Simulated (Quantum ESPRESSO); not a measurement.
# BaFeF4: parallel and opposed starts, part 2 of 2

Wanted: the moments of BaFeF4 and the energy of each order that was tried.

Quantum ESPRESSO 7.5; PBEsol; plane waves with GBRV 1.5 PBEsol potentials, no spin-orbit coupling.

So far, absolute magnetization (μB): step 2 (start 1: ferro ++) 8.04.

**3. Run 2 (antiferro +−)**

Contents of pw.in:

```
&CONTROL
  calculation = 'scf'
  prefix = 'pwscf'
  outdir = './tmp'
  pseudo_dir = './pseudo'
  disk_io = 'nowf'
/
&SYSTEM
  ibrav = 0
  nat = 12
  ntyp = 4
  ecutwfc = 40
  ecutrho = 280
  nbnd = 70
  occupations = 'smearing'
  smearing = 'fd'
  degauss = 0.00367493
  nspin = 2
  starting_magnetization(1) = 0
  starting_magnetization(2) = 0.25
  starting_magnetization(3) = -0.25
  starting_magnetization(4) = 0
/
&ELECTRONS
  conv_thr = 2.4d-08
  electron_maxstep = 150
  mixing_beta = 0.3
/
ATOMIC_SPECIES
Ba    137.3270 ba_pbesol_v1.uspp.F.UPF
Fe1    55.8450 fe_pbesol_v1.5.uspp.F.UPF
Fe2    55.8450 fe_pbesol_v1.5.uspp.F.UPF
F      18.9984 f_pbesol_v1.4.uspp.F.UPF
CELL_PARAMETERS angstrom
   2.1200000000   -7.4365000000    0.0000000000
   2.1200000000    7.4365000000    0.0000000000
   0.0000000000    0.0000000000    5.8340000000
ATOMIC_POSITIONS crystal
Ba      0.1507600000    0.8492400000    0.9600000000
Ba      0.8492400000    0.1507600000    0.4600000000
Fe1     0.5864700000    0.4135300000    0.5011600000
Fe2     0.4135300000    0.5864700000    0.0011600000
F       0.0799000000    0.9201000000    0.5074000000
F       0.9201000000    0.0799000000    0.0074000000
F       0.6690000000    0.3310000000    0.2236000000
F       0.3310000000    0.6690000000    0.7236000000
F       0.6989000000    0.3011000000    0.6990000000
F       0.3011000000    0.6989000000    0.1990000000
F       0.4689000000    0.5311000000    0.3355000000
F       0.5311000000    0.4689000000    0.8355000000
K_POINTS automatic
6 6 6 0 0 0
```

Run with:

```bash
$ OMP_NUM_THREADS=1 mpirun -n 4 pw.x -nk 4 -in pw.in > pw.out
```

What it wrote:

```text
[banner, memory and clock lines left out]
Program PWSCF v.7.5 starts

     Message from routine setup:
     using ibrav=0 with symmetry is DISCOURAGED, use correct ibrav instead

     bravais-lattice index     =            0
     lattice parameter (alat)  =      14.6128  a.u.
     unit-cell volume          =    1241.3592 (a.u.)^3
     number of atoms/cell      =           12
     number of atomic types    =            4
     number of electrons       =       108.00
     number of Kohn-Sham states=           70
     kinetic-energy cutoff     =      40.0000  Ry
     charge density cutoff     =     280.0000  Ry
     scf convergence threshold =      2.4E-08
     mixing beta               =       0.3000
     number of iterations used =            8  plain     mixing
     Exchange-correlation= SLA  PW   PSX  PSC
                           (   1   4  10   8   0   0   0)

     celldm(1)=  14.612842  celldm(2)=   0.000000  celldm(3)=   0.000000
     celldm(4)=   0.000000  celldm(5)=   0.000000  celldm(6)=   0.000000

     crystal axes: (cart. coord. in units of alat)
               a(1) = (   0.274157  -0.961685   0.000000 )
               a(2) = (   0.274157   0.961685   0.000000 )
               a(3) = (   0.000000   0.000000   0.754450 )

     reciprocal axes: (cart. coord. in units 2 pi/alat)
               b(1) = (  1.823770 -0.519921  0.000000 )
               b(2) = (  1.823770  0.519921 -0.000000 )
               b(3) = ( -0.000000  0.000000  1.325468 )

     PseudoPot. # 1 for Ba read from file:
     ba_pbesol_v1.uspp.F.UPF
     Pseudo is Ultrasoft + core correction, Zval = 10.0

     PseudoPot. # 2 for Fe read from file:
     fe_pbesol_v1.5.uspp.F.UPF
     Pseudo is Ultrasoft + core correction, Zval = 16.0

     PseudoPot. # 3 for Fe read from file:
     fe_pbesol_v1.5.uspp.F.UPF
     Pseudo is Ultrasoft + core correction, Zval = 16.0

     PseudoPot. # 4 for F  read from file:
     f_pbesol_v1.4.uspp.F.UPF
     Pseudo is Ultrasoft, Zval =  7.0

     atomic species   valence    mass     pseudopotential
     Ba               10.00   137.32700     Ba( 1.00)
     Fe1              16.00    55.84500     Fe( 1.00)
     Fe2              16.00    55.84500     Fe( 1.00)
     F                 7.00    18.99840     F ( 1.00)

     Starting magnetic structure
     atomic species   magnetization
     Ba              0.000
     Fe1             0.250
     Fe2            -0.250
     F               0.000

      2 Sym. Ops. (no inversion) found

   Cartesian axes

     site n.     atom                  positions (alat units)
         1        Ba     tau(   1) = (   0.2741574   0.6717176   0.7242722  )
         2        Ba     tau(   2) = (   0.2741574  -0.6717176   0.3470471  )
         3        Fe1    tau(   3) = (   0.2741574  -0.1663138   0.3781003  )
         4        Fe2    tau(   4) = (   0.2741574   0.1663138   0.0008752  )
         5        F      tau(   5) = (   0.2741574   0.8080076   0.3828081  )
         6        F      tau(   6) = (   0.2741574  -0.8080076   0.0055829  )
         7        F      tau(   7) = (   0.2741574  -0.3250495   0.1686951  )
         8        F      tau(   8) = (   0.2741574   0.3250495   0.5459202  )
         9        F      tau(   9) = (   0.2741574  -0.3825582   0.5273607  )
        10        F      tau(  10) = (   0.2741574   0.3825582   0.1501356  )
        11        F      tau(  11) = (   0.2741574   0.0598168   0.2531181  )
        12        F      tau(  12) = (   0.2741574  -0.0598168   0.6303432  )

     number of k points=    68  Fermi-Dirac smearing, width (Ry)=  0.0037
                       cart. coord. in units 2pi/alat
        k(    1) = (   0.0000000   0.0000000   0.0000000), wk =   0.0046296
        k(    2) = (   0.0000000   0.0000000   0.2209114), wk =   0.0092593
        k(    3) = (   0.0000000   0.0000000   0.4418228), wk =   0.0092593
        k(    4) = (   0.0000000   0.0000000  -0.6627342), wk =   0.0046296
        k(    5) = (   0.3039616   0.0866535   0.0000000), wk =   0.0185185
        [... 63 further k-points ...]

     Dense  grid:    98329 G-vectors     FFT dimensions: (  80,  80,  60)

     Smooth grid:    42401 G-vectors     FFT dimensions: (  60,  60,  45)

     Check: negative core charge=   -0.000017
     Generating pointlists ...
     new r_m :   0.1405 (alat units)  2.0525 (a.u.) for type    1
     new r_m :   0.1066 (alat units)  1.5574 (a.u.) for type    2
     new r_m :   0.1066 (alat units)  1.5574 (a.u.) for type    3
     new r_m :   0.1066 (alat units)  1.5574 (a.u.) for type    4

     Initial potential from superposition of free atoms

     starting charge     105.9724, renormalised to     108.0000

     negative rho (up, down):  9.869E-02 9.869E-02
     Starting wfcs are   84 randomized atomic wfcs

     Self-consistent Calculation

     iteration #  1     ecut=    40.00 Ry     beta= 0.30
     Davidson diagonalization with overlap
     ethr =  1.00E-02,  avg # of iterations =  2.0

     Threshold (ethr) on eigenvalues was too large:
     Diagonalizing with lowered threshold

     Davidson diagonalization with overlap
     ethr =  5.57E-04,  avg # of iterations =  1.4

     negative rho (up, down):  9.568E-02 9.568E-02

     total energy              =   -1030.01232543 Ry
     estimated scf accuracy    <       0.60018608 Ry

     total magnetization       =     0.00 Bohr mag/cell
     absolute magnetization    =     7.74 Bohr mag/cell

     iteration #  2     ecut=    40.00 Ry     beta= 0.30
     Davidson diagonalization with overlap
     ethr =  5.56E-04,  avg # of iterations =  2.4

     negative rho (up, down):  9.354E-02 9.354E-02

     total energy              =   -1030.08517090 Ry
     estimated scf accuracy    <       0.09796301 Ry

     total magnetization       =    -0.00 Bohr mag/cell
     absolute magnetization    =     7.80 Bohr mag/cell

     [... further iterations left out ...]

     iteration # 15     ecut=    40.00 Ry     beta= 0.30
     Davidson diagonalization with overlap
     ethr =  7.08E-11,  avg # of iterations =  2.3

     negative rho (up, down):  9.028E-02 9.028E-02

     total energy              =   -1030.10043497 Ry
     estimated scf accuracy    <       0.00000004 Ry

     total magnetization       =    -0.00 Bohr mag/cell
     absolute magnetization    =     7.86 Bohr mag/cell

     iteration # 16     ecut=    40.00 Ry     beta= 0.30
     Davidson diagonalization with overlap
     ethr =  3.29E-11,  avg # of iterations =  2.0

     negative rho (up, down):  9.028E-02 9.028E-02

     Magnetic moment per site  (integrated on atomic sphere of radius R)
     atom   1 (R=0.140)  charge=  6.2712  magn= -0.0007
     atom   2 (R=0.140)  charge=  6.2712  magn=  0.0007
     atom   3 (R=0.107)  charge= 13.2022  magn=  3.3301
     atom   4 (R=0.107)  charge= 13.2021  magn= -3.3302
     atom   5 (R=0.107)  charge=  6.4682  magn=  0.0803
     atom   6 (R=0.107)  charge=  6.4682  magn= -0.0803
     atom   7 (R=0.107)  charge=  6.4908  magn=  0.0502
     atom   8 (R=0.107)  charge=  6.4908  magn= -0.0502
     atom   9 (R=0.107)  charge=  6.4986  magn=  0.0460
     atom  10 (R=0.107)  charge=  6.4986  magn= -0.0460
     atom  11 (R=0.107)  charge=  6.4952  magn=  0.0159
     atom  12 (R=0.107)  charge=  6.4951  magn= -0.0159

     End of self-consistent calculation

     Number of k-points >= 100: set verbosity='high' to print the bands.

     the Fermi energy is     8.8876 ev

!    total energy              =   -1030.10043505 Ry
     estimated scf accuracy    <       0.00000001 Ry
     smearing contrib. (-TS)   =      -0.00616306 Ry
     internal energy E=F+TS    =   -1030.09427199 Ry

     The total energy is F=E-TS. E is the sum of the following terms:
     one-electron contribution =    -648.95188229 Ry
     hartree contribution      =     380.12727631 Ry
     xc contribution           =    -187.19748270 Ry
     ewald contribution        =    -574.07218331 Ry

     total magnetization       =    -0.00 Bohr mag/cell
     absolute magnetization    =     7.86 Bohr mag/cell

     convergence has been achieved in  16 iterations
```

Elapsed: 8.1 min, on 4 MPI ranks of Arm Neoverse V2, shared host; peak memory 1.8 GiB; 32 min of CPU time.

Spin moment in the atom's sphere by atom:

```tsv
atom	spin moment in the atom's sphere (μB)
Ba1	0.00
Ba2	0.00
Fe3	3.33
Fe4	-3.33
F5	0.08
F6	-0.08
F7	0.05
F8	-0.05
F9	0.05
F10	-0.05
F11	0.02
F12	-0.02
```

Numbers from this step:

| Property | Result |
| --- | --- |
| smearing term TS | 0.08385 eV |
| magnetization | 0 μB |
| absolute magnetization | 7.864 μB |
| final state | antiferromagnetic |

Spin density in the bc plane of the conventional cell at fractional x = 0.000, with atoms of Ba and Fe and F within 0.2 Å of it.

Ten even steps from '0' (-7.1 e/Å³) to '9' (7.6 e/Å³), each cell a mean:
```
444444444444444444444443114444444444444444
444444444444444444444444444444444444444444
444444444444444444444444444444444444444444
444444444444444444444444444444444444444444
444444444444444444444444444444444444444444
444444444444444445544444444444444444444444
444444444444444556654444444444444444444444
444444444444444579854444444444444444444444
444444444444444568754444444444444444444444
444444444444444455544444444444444444444444
444444444444444444444444444444444444444444
444444444444444444444444444444444444444444
444444444444444444444444444444444444444444
444444444444444444444444444444444444444444
444444444444444444444444234444444444444444
444444444444444444444443003444444444444444
```
Columns run along b (14.9 Å), rows up along c (5.8 Å), edges of the conventional cell, whose origin can differ from the input's. Atoms in or near the plane, at fractional coordinates: Ba at (0.85, 0.96), Ba at (0.15, 0.46), Fe at (0.41, 0.50), Fe at (0.59, 0.00), F at (0.92, 0.51), F at (0.08, 0.01), F at (0.33, 0.22), F at (0.67, 0.72), F at (0.30, 0.70), F at (0.70, 0.20), F at (0.53, 0.34), F at (0.47, 0.84).

Valence density in the bc plane of the conventional cell at fractional x = 0.000, with atoms of Ba and Fe and F within 0.2 Å of it. It is the smooth field of the valence electrons, not physical close to the nuclei.

Ten steps, logarithmic in the rise over the least value, from '0' (-1 e/Å³) to '9' (23 e/Å³), each cell a mean:
```
446775433333333334455447996444344551255433
344554433334444344577545664444444454454433
334444333344444444688644444555444455544433
333333333345765444577544445786443444444333
333334444446886444444443345787443334444433
333444444446775444444433344665443333444444
333445554444554468754333334444433333457654
334455445444444589964444333443333334468864
334454045443344589854454443333333334467754
334455455443444456544676443344433333445544
333445554444455544445787544444443333344443
333444444444578644444676444467644333333333
334444443334588644334444444578754444443333
344444433334566543333444444467654444444333
446764433333444443333446875445544455554433
457875433333344333444448997444444554454433
```
Columns run along b (14.9 Å), rows up along c (5.8 Å), edges of the conventional cell, whose origin can differ from the input's. Atoms in or near the plane, at fractional coordinates: Ba at (0.85, 0.96), Ba at (0.15, 0.46), Fe at (0.41, 0.50), Fe at (0.59, 0.00), F at (0.92, 0.51), F at (0.08, 0.01), F at (0.33, 0.22), F at (0.67, 0.72), F at (0.30, 0.70), F at (0.70, 0.20), F at (0.53, 0.34), F at (0.47, 0.84).

**4. The states side by side**

An order is kept where moments of 0.15 μB or more survive with the typed signs; meshes match where a doubled cell samples the same k points as the first cell.

Orders:

```tsv
start	final state	typed order kept	energy over the lowest (meV a seeded atom)	largest site moment (μB)	net moment (μB a cell of the first run)	mesh matched	CPU time (s)
ferro ++	ferromagnetic	yes	11.42	3.353	8	yes	1627
antiferro +-	antiferromagnetic	yes	0	3.33	0	yes	1938
```

**5. Summary of results**

- lowest state found: antiferromagnetic (from antiferro +-)
- largest site moment: 3.33 μB
- next state with moments: ferromagnetic, 11.4 meV a seeded atom higher

In words: The smearing terms TS of the orders run from 42 to 46 meV a seeded atom, so the differences would change at a smaller width: an order with a larger TS is lowered more by the smearing. Only these 2 starts were compared; other wavevectors, canted and longer-period orders were not. No Hubbard term acts here. In such compounds local and semilocal functionals without one often delocalise the d electrons, and can shrink or lose moments and miss the size, sign and order of the couplings. The smearing term is large for its width, so states at the Fermi level are partly filled: at this level the cell is a metal or has a gap of a few widths at most.

[Logs and program files are shortened in this print: banners, set-up blocks, solver, clock and traceback lines can be left out without a mark of their own.]

[Logs are printed without paths, hosts, clocks, repeated set-up lines and the standing remarks that a program may print on its own settings, such as how far it seeks lower states.]

[Hosts, paths, dates, database ids (printed as entryN), source tags and the programs' standing remarks are cut or masked in the printed files.]

[Where a cell is said to come from a database of computed structures, the database is the Materials Project.]
